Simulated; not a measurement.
# LaOF (P4/nmm): the host for defect calculations, part 2 of 3

Aim: the runs on the perfect crystal LaOF (P4/nmm) that a defect calculation needs first.

Plane-wave PAW DFT, PBEsol; relaxation of the host's cell and atoms (the session's first sound run).

So far: Starting point; Host cell relaxation; Primitive cell on a dense mesh.

## Step 4: Self-consistent run

This step: plane-wave PAW DFT, PBEsol; single point of the defect-free supercell, a test of its k-points.

System of this step: LaOF (P4/nmm). The cell holds 72 atoms: 24 La, 24 O and 24 F. Cell: a = 9.034 Å, b = 11.427 Å, c = 11.556 Å, α = 90.0°, β = 90.0°, γ = 108.4°.

pristine.sampling/input.yaml

```yaml
crystal:
  lattice:
    - [8.0804528427, 4.0402264214, 0.0]
    - [-8.0804528427, 8.0804528427, 0.0]
    - [0.0, 0.0, 11.5557116114]
  atoms:
    - { symbol: La, position: [0.1666666667, 0.4166666666, 0.3580518463] }
    - { symbol: La, position: [0.5, 0.25, 0.3580518463] }
    - { symbol: La, position: [0.8333333333, 0.0833333334, 0.3580518463] }
    - { symbol: La, position: [0.1666666667, 0.1666666666, 0.1419481538] }
    - { symbol: La, position: [0.5, 0.0, 0.1419481538] }
    - { symbol: La, position: [0.8333333333, 0.3333333334, 0.1419481538] }
    - { symbol: O, position: [0.0, 0.0, 0.25] }
    - { symbol: O, position: [0.3333333333, 0.3333333334, 0.25] }
    - { symbol: O, position: [0.6666666667, 0.1666666666, 0.25] }
    - { symbol: O, position: [0.0, 0.25, 0.25] }
    - { symbol: O, position: [0.3333333333, 0.0833333334, 0.25] }
    - { symbol: O, position: [0.6666666667, 0.4166666666, 0.25] }
    - { symbol: F, position: [0.0, 0.25, 0.0] }
    - { symbol: F, position: [0.3333333333, 0.0833333334, 0.0] }
    - { symbol: F, position: [0.6666666667, 0.4166666666, 0.0] }
    - { symbol: F, position: [0.0, 0.0, 0.0] }
    - { symbol: F, position: [0.3333333333, 0.3333333334, 0.0] }
    - { symbol: F, position: [0.6666666667, 0.1666666666, 0.0] }
    - { symbol: La, position: [0.1666666667, 0.4166666666, 0.8580518462] }
    - { symbol: La, position: [0.5, 0.25, 0.8580518462] }
    - { symbol: La, position: [0.8333333333, 0.0833333334, 0.8580518462] }
    - { symbol: La, position: [0.1666666667, 0.1666666666, 0.6419481538] }
    - { symbol: La, position: [0.5, 0.0, 0.6419481538] }
    - { symbol: La, position: [0.8333333333, 0.3333333334, 0.6419481538] }
    - { symbol: O, position: [0.0, 0.0, 0.75] }
    - { symbol: O, position: [0.3333333333, 0.3333333334, 0.75] }
    - { symbol: O, position: [0.6666666667, 0.1666666666, 0.75] }
    - { symbol: O, position: [0.0, 0.25, 0.75] }
    - { symbol: O, position: [0.3333333333, 0.0833333334, 0.75] }
    - { symbol: O, position: [0.6666666667, 0.4166666666, 0.75] }
    - { symbol: F, position: [0.0, 0.25, 0.5] }
    - { symbol: F, position: [0.3333333333, 0.0833333334, 0.5] }
    - { symbol: F, position: [0.6666666667, 0.4166666666, 0.5] }
    - { symbol: F, position: [0.0, 0.0, 0.5] }
    - { symbol: F, position: [0.3333333333, 0.3333333334, 0.5] }
    - { symbol: F, position: [0.6666666667, 0.1666666666, 0.5] }
    - { symbol: La, position: [0.1666666667, 0.9166666666, 0.3580518463] }
    - { symbol: La, position: [0.5, 0.75, 0.3580518463] }
    - { symbol: La, position: [0.8333333333, 0.5833333334, 0.3580518463] }
    - { symbol: La, position: [0.1666666667, 0.6666666666, 0.1419481538] }
    - { symbol: La, position: [0.5, 0.5, 0.1419481538] }
    - { symbol: La, position: [0.8333333333, 0.8333333333, 0.1419481538] }
    - { symbol: O, position: [0.0, 0.5, 0.25] }
    - { symbol: O, position: [0.3333333333, 0.8333333333, 0.25] }
    - { symbol: O, position: [0.6666666667, 0.6666666666, 0.25] }
    - { symbol: O, position: [0.0, 0.75, 0.25] }
    - { symbol: O, position: [0.3333333333, 0.5833333334, 0.25] }
    - { symbol: O, position: [0.6666666667, 0.9166666666, 0.25] }
    - { symbol: F, position: [0.0, 0.75, 0.0] }
    - { symbol: F, position: [0.3333333333, 0.5833333334, 0.0] }
    - { symbol: F, position: [0.6666666667, 0.9166666666, 0.0] }
    - { symbol: F, position: [0.0, 0.5, 0.0] }
    - { symbol: F, position: [0.3333333333, 0.8333333333, 0.0] }
    - { symbol: F, position: [0.6666666667, 0.6666666666, 0.0] }
    - { symbol: La, position: [0.1666666667, 0.9166666666, 0.8580518462] }
    - { symbol: La, position: [0.5, 0.75, 0.8580518462] }
    - { symbol: La, position: [0.8333333333, 0.5833333334, 0.8580518462] }
    - { symbol: La, position: [0.1666666667, 0.6666666666, 0.6419481538] }
    - { symbol: La, position: [0.5, 0.5, 0.6419481538] }
    - { symbol: La, position: [0.8333333333, 0.8333333333, 0.6419481538] }
    - { symbol: O, position: [0.0, 0.5, 0.75] }
    - { symbol: O, position: [0.3333333333, 0.8333333333, 0.75] }
    - { symbol: O, position: [0.6666666667, 0.6666666666, 0.75] }
    - { symbol: O, position: [0.0, 0.75, 0.75] }
    - { symbol: O, position: [0.3333333333, 0.5833333334, 0.75] }
    - { symbol: O, position: [0.6666666667, 0.9166666666, 0.75] }
    - { symbol: F, position: [0.0, 0.75, 0.5] }
    - { symbol: F, position: [0.3333333333, 0.5833333334, 0.5] }
    - { symbol: F, position: [0.6666666667, 0.9166666666, 0.5] }
    - { symbol: F, position: [0.0, 0.5, 0.5] }
    - { symbol: F, position: [0.3333333333, 0.8333333333, 0.5] }
    - { symbol: F, position: [0.6666666667, 0.6666666666, 0.5] }
basis:
  ecutwfc: 420
  xc_grid: 2
hamiltonian:
  xc: pbesol
kpoints:
  mp_grid: { grid: [1, 1, 1], shift: [0.25, 0.25, 0.25] }
scf:
  occupations: { method: fermi_dirac, width: 0.01 }
  max_iter: 80
```

Run with:

```sh
dft run input.yaml --threads 4 --pin off --max-ram 7536MiB --backend cpu --events-out ev --progress --plain --runs-dir out
```

Numbers of over 12 decimals in the logs are rounded to 6 here.

Output:

```text
[...]
Crystal: 72 atoms, lattice volume = 1131.773 Å³
Basis set: ecut = 420 eV, 22109 PW (Γ), exchange–correlation on 128×160×160 points (8 copies of the dense FFT grid, shifted against one another)
Bands: 360, of which v1, the nominal top of the filled ones, is band 288 counted from 1 (287 counted from 0)
Symmetry: 24 space group operations
k-points: 1
[...]
SCF iter   1: F=—  HF=-180693.256867 eV  |F-HF|=—  |Δ(HF+E_count)|=         —  Δρ=1.54e-2  dr2=2.09e0  ethr=1.77e-3  ⟨swp⟩=8.0  Hψ=1577  notcnv=0
[...]
SCF iter   8: F=-180692.772977 eV  HF=-180692.772977 eV  |F-HF|=1.47e-7  |Δ(HF+E_count)|=   3.65e-6  Δρ=1.96e-6  dr2=3.11e-8  ethr=1.74e-10  ⟨swp⟩=3.0  Hψ=878  notcnv=0
SCF 1 converged in 8 iterations: F = -180692.772977 eV  dr2 = 3.11e-8
[...]
SCF converged after 8 iterations
Free energy (F): -180692.772977 eV
[...]
Internal energy: -180692.772977 eV  (E = F + TS)
E sigma→0 (E₀):  -180692.772977 eV
Fermi energy:    10.543717 eV
[...]
```

The job ended after 8.2 s (4 threads of Intel Xeon Platinum 8259CL at 2.50GHz (Skylake/Cascade Lake), shared host; peak memory 2.5 GiB).

This step gave:

```yaml
energy_over_dense_mesh: 3.41e-4 eV/atom
```

## Step 5: Defect free supercell relaxed from its symmetric sites

This cell, the one that will hold the defects, is built from the relaxed host. Its coarser k-points can move the atoms a little, so it is relaxed from the symmetric sites, as the reference for the test of stability.

This step: plane-wave PAW DFT, PBEsol; relaxation of the defect-free supercell from its symmetric sites.

pristine.symmetric/input.yaml, as its differences from pristine.sampling/input.yaml of step 4:

```diff
@@ -88 +88,12 @@
   max_iter: 80
+output:
+  forces: true
+relax:
+  f_tol: 0.01
+  max_steps: 60
+  escape_saddle: false
+checkpoint:
+  write: "../pristine.symmetric.run"
+  compress: false
+  write_wavefunctions: false
+  write_every: 100000
```

Output:

```text
[...]
Crystal: 72 atoms, lattice volume = 1131.773 Å³
Basis set: ecut = 420 eV, 22109 PW (Γ), exchange–correlation on 128×160×160 points (8 copies of the dense FFT grid, shifted against one another)
Bands: 360, of which v1, the nominal top of the filled ones, is band 288 counted from 1 (287 counted from 0)
Symmetry: 24 space group operations
k-points: 1
[...]
SCF iter   1: F=—  HF=-180693.256869 eV  |F-HF|=—  |Δ(HF+E_count)|=         —  Δρ=1.54e-2  dr2=2.09e0  ethr=1.77e-3  ⟨swp⟩=8.0  Hψ=1577  notcnv=0
[...]
SCF iter   7: F=-180692.772976 eV  HF=-180692.772973 eV  |F-HF|=3.10e-6  |Δ(HF+E_count)|=   2.81e-5  Δρ=9.14e-6  dr2=1.26e-6  ethr=4.34e-10  ⟨swp⟩=5.0  Hψ=1229  notcnv=0
SCF 1 converged in 7 iterations: F = -180692.772976 eV  dr2 = 1.26e-6
[...]
relax step   1: F+E_penalty+E_count = -180692.77297638 eV  Δ(F+E_penalty+E_count) = +0.000e0 eV  max|allowed force component| = 3.942e-3 eV/Å  Δτ_max = 0.0000 Å  (7 SCF iters, dr2 threshold 2.50e-6 eV, accepted)
[...]
SCF iter   4: F=-180692.772977 eV  HF=-180692.772977 eV  |F-HF|=1.20e-8  |Δ(HF+E_count)|=   2.21e-7  Δρ=1.36e-6  dr2=2.15e-8  ethr=1.74e-11  ⟨swp⟩=4.0  Hψ=1084  notcnv=0
SCF 2 converged in 4 iterations: F = -180692.772977 eV  dr2 = 2.15e-8
relax step   2: F+E_penalty+E_count = -180692.77297707 eV  Δ(F+E_penalty+E_count) = -6.952e-7 eV  max|allowed force component| = 3.941e-3 eV/Å  Δτ_max = 0.0000 Å  (4 SCF iters, accepted)
SCF converged after 4 iterations
Free energy (F): -180692.772977 eV
[...]
Internal energy: -180692.772977 eV  (E = F + TS)
E sigma→0 (E₀):  -180692.772977 eV
Fermi energy:    10.543715 eV
[...]
--- Forces (eV/Å), atoms counted from 1 ---
  atom   1  La    -0.00029788    -0.00014570     0.00372046
  atom   2  La    -0.00029788    -0.00014570     0.00372046
  atom   3  La    -0.00029788    -0.00014570     0.00372046
  atom   4  La     0.00029788     0.00014570    -0.00372046
  atom   5  La     0.00029788     0.00014570    -0.00372046
  atom   6  La     0.00029788     0.00014570    -0.00372046
  atom   7  O      0.00008380    -0.00061472     0.00394076
  atom   8  O      0.00008380    -0.00061472     0.00394076
  atom   9  O      0.00008380    -0.00061472     0.00394076
  atom  10  O     -0.00008380     0.00061472    -0.00394076
  atom  11  O     -0.00008380     0.00061472    -0.00394076
  atom  12  O     -0.00008380     0.00061472    -0.00394076
  atom  13  F     -0.00003039    -0.00027417     0.00012953
  atom  14  F     -0.00003039    -0.00027417     0.00012953
  atom  15  F     -0.00003039    -0.00027417     0.00012953
  atom  16  F      0.00003039     0.00027417    -0.00012953
  atom  17  F      0.00003039     0.00027417    -0.00012953
  atom  18  F      0.00003039     0.00027417    -0.00012953
  atom  19  La    -0.00029788    -0.00014570     0.00372046
  atom  20  La    -0.00029788    -0.00014570     0.00372046
  atom  21  La    -0.00029788    -0.00014570     0.00372046
  atom  22  La     0.00029788     0.00014570    -0.00372046
  atom  23  La     0.00029788     0.00014570    -0.00372046
  atom  24  La     0.00029788     0.00014570    -0.00372046
  atom  25  O      0.00008380    -0.00061472     0.00394076
  atom  26  O      0.00008380    -0.00061472     0.00394076
  atom  27  O      0.00008380    -0.00061472     0.00394076
  atom  28  O     -0.00008380     0.00061472    -0.00394076
  atom  29  O     -0.00008380     0.00061472    -0.00394076
  atom  30  O     -0.00008380     0.00061472    -0.00394076
  atom  31  F     -0.00003039    -0.00027417     0.00012953
  atom  32  F     -0.00003039    -0.00027417     0.00012953
  atom  33  F     -0.00003039    -0.00027417     0.00012953
  atom  34  F      0.00003039     0.00027417    -0.00012953
  atom  35  F      0.00003039     0.00027417    -0.00012953
  atom  36  F      0.00003039     0.00027417    -0.00012953
  atom  37  La    -0.00029788    -0.00014570     0.00372046
  atom  38  La    -0.00029788    -0.00014570     0.00372046
  atom  39  La    -0.00029788    -0.00014570     0.00372046
  atom  40  La     0.00029788     0.00014570    -0.00372046
[...]
atom  61  O      0.00008380    -0.00061472     0.00394076
  atom  62  O      0.00008380    -0.00061472     0.00394076
  atom  63  O      0.00008380    -0.00061472     0.00394076
  atom  64  O     -0.00008380     0.00061472    -0.00394076
  atom  65  O     -0.00008380     0.00061472    -0.00394076
  atom  66  O     -0.00008380     0.00061472    -0.00394076
  atom  67  F     -0.00003039    -0.00027417     0.00012953
  atom  68  F     -0.00003039    -0.00027417     0.00012953
  atom  69  F     -0.00003039    -0.00027417     0.00012953
  atom  70  F      0.00003039     0.00027417    -0.00012953
  atom  71  F      0.00003039     0.00027417    -0.00012953
  atom  72  F      0.00003039     0.00027417    -0.00012953
  max |Σ_I F_I| component: 6.97e-18 eV/Å
--- Relaxed structure (2 steps of the walk, 2 accepted, 0 SCFs on fresh bases) ---
  F+E_penalty+E_count = -180692.77297707 eV   max|allowed force component| = 3.941e-3 eV/Å
  atoms:
    - { symbol: La, position: [0.166667, 0.416667, 0.358052] }
    - { symbol: La, position: [0.5, 0.250000, 0.358052] }
    - { symbol: La, position: [0.833333, 0.083333, 0.358052] }
    - { symbol: La, position: [0.166667, 0.166667, 0.141948] }
    - { symbol: La, position: [0.500000, -2.7755575615628914e-17, 0.141948] }
    - { symbol: La, position: [0.833333, 0.333333, 0.141948] }
    - { symbol: O, position: [0.0, -4.245253839623559e-17, 0.250000] }
    - { symbol: O, position: [0.333333, 0.333333, 0.250000] }
    - { symbol: O, position: [0.666667, 0.166667, 0.250000] }
    - { symbol: O, position: [0.0, 0.250000, 0.250000] }
    - { symbol: O, position: [0.333333, 0.083333, 0.250000] }
    - { symbol: O, position: [0.666667, 0.416667, 0.250000] }
    - { symbol: F, position: [0.0, 0.250000, -1.7347234759768069e-18] }
    - { symbol: F, position: [0.333333, 0.083333, -1.7347234759768069e-18] }
    - { symbol: F, position: [0.666667, 0.416667, -1.7347234759768069e-18] }
    - { symbol: F, position: [0.0, -4.245253839623559e-17, -1.7347234759768069e-18] }
    - { symbol: F, position: [0.333333, 0.333333, -1.7347234759768069e-18] }
    - { symbol: F, position: [0.666667, 0.166667, -1.7347234759768069e-18] }
    - { symbol: La, position: [0.166667, 0.416667, 0.858052] }
    - { symbol: La, position: [0.5, 0.250000, 0.858052] }
    - { symbol: La, position: [0.833333, 0.083333, 0.858052] }
    - { symbol: La, position: [0.166667, 0.166667, 0.641948] }
    - { symbol: La, position: [0.500000, -2.7755575615628914e-17, 0.641948] }
    - { symbol: La, position: [0.833333, 0.333333, 0.641948] }
    - { symbol: O, position: [0.0, -4.245253839623559e-17, 0.750000] }
    - { symbol: O, position: [0.333333, 0.333333, 0.750000] }
    - { symbol: O, position: [0.666667, 0.166667, 0.750000] }
    - { symbol: O, position: [0.0, 0.250000, 0.750000] }
    - { symbol: O, position: [0.333333, 0.083333, 0.750000] }
    - { symbol: O, position: [0.666667, 0.416667, 0.750000] }
    - { symbol: F, position: [0.0, 0.250000, 0.500000] }
    - { symbol: F, position: [0.333333, 0.083333, 0.500000] }
    - { symbol: F, position: [0.666667, 0.416667, 0.500000] }
    - { symbol: F, position: [0.0, -4.245253839623559e-17, 0.500000] }
    - { symbol: F, position: [0.333333, 0.333333, 0.500000] }
    - { symbol: F, position: [0.666667, 0.166667, 0.500000] }
    - { symbol: La, position: [0.166667, 0.916667, 0.358052] }
    - { symbol: La, position: [0.5, 0.750000, 0.358052] }
    - { symbol: La, position: [0.833333, 0.583333, 0.358052] }
    - { symbol: La, position: [0.166667, 0.666667, 0.141948] }
    - { symbol: La, position: [0.500000, 0.500000, 0.141948] }
    - { symbol: La, position: [0.833333, 0.833333, 0.141948] }
    - { symbol: O, position: [0.0, 0.500000, 0.250000] }
    - { symbol: O, position: [0.333333, 0.833333, 0.250000] }
    - { symbol: O, position: [0.666667, 0.666667, 0.250000] }
    - { symbol: O, position: [0.0, 0.75, 0.250000] }
    - { symbol: O, position: [0.333333, 0.583333, 0.250000] }
    - { symbol: O, position: [0.666667, 0.916667, 0.250000] }
    - { symbol: F, position: [0.0, 0.75, -1.7347234759768069e-18] }
    - { symbol: F, position: [0.333333, 0.583333, -1.7347234759768069e-18] }
    - { symbol: F, position: [0.666667, 0.916667, -1.7347234759768069e-18] }
    - { symbol: F, position: [0.0, 0.500000, -1.7347234759768069e-18] }
    - { symbol: F, position: [0.333333, 0.833333, -1.7347234759768069e-18] }
    - { symbol: F, position: [0.666667, 0.666667, -1.7347234759768069e-18] }
    - { symbol: La, position: [0.166667, 0.916667, 0.858052] }
    - { symbol: La, position: [0.5, 0.750000, 0.858052] }
    - { symbol: La, position: [0.833333, 0.583333, 0.858052] }
    - { symbol: La, position: [0.166667, 0.666667, 0.641948] }
    - { symbol: La, position: [0.500000, 0.500000, 0.641948] }
    - { symbol: La, position: [0.833333, 0.833333, 0.641948] }
    - { symbol: O, position: [0.0, 0.500000, 0.750000] }
    - { symbol: O, position: [0.333333, 0.833333, 0.750000] }
    - { symbol: O, position: [0.666667, 0.666667, 0.750000] }
    - { symbol: O, position: [0.0, 0.75, 0.750000] }
    - { symbol: O, position: [0.333333, 0.583333, 0.750000] }
    - { symbol: O, position: [0.666667, 0.916667, 0.750000] }
    - { symbol: F, position: [0.0, 0.75, 0.500000] }
    - { symbol: F, position: [0.333333, 0.583333, 0.500000] }
    - { symbol: F, position: [0.666667, 0.916667, 0.500000] }
    - { symbol: F, position: [0.0, 0.500000, 0.500000] }
    - { symbol: F, position: [0.333333, 0.833333, 0.500000] }
    - { symbol: F, position: [0.666667, 0.666667, 0.500000] }
```

The job ended after 14 s (4 threads; peak memory 2.5 GiB; 50 s of CPU time).

Hardly anything moved in the relaxation; the energy changed by under 0.2 meV an atom.

(Part 2 of 3 ends here.)

[Logs are printed without paths, hosts, clocks, repeated set-up lines and the standing remarks that a program may print on its own settings, such as how far it seeks lower states.]

[Hosts, paths, dates, database ids (printed as entryN), source tags and the programs' standing remarks are cut or masked in the printed files.]

[Runs of the host that timed out are not shown.]

[For some hosts the program warned that the k-mesh of the response run may be too coarse for force constants and the static dielectric constant; such warnings are not always shown.]
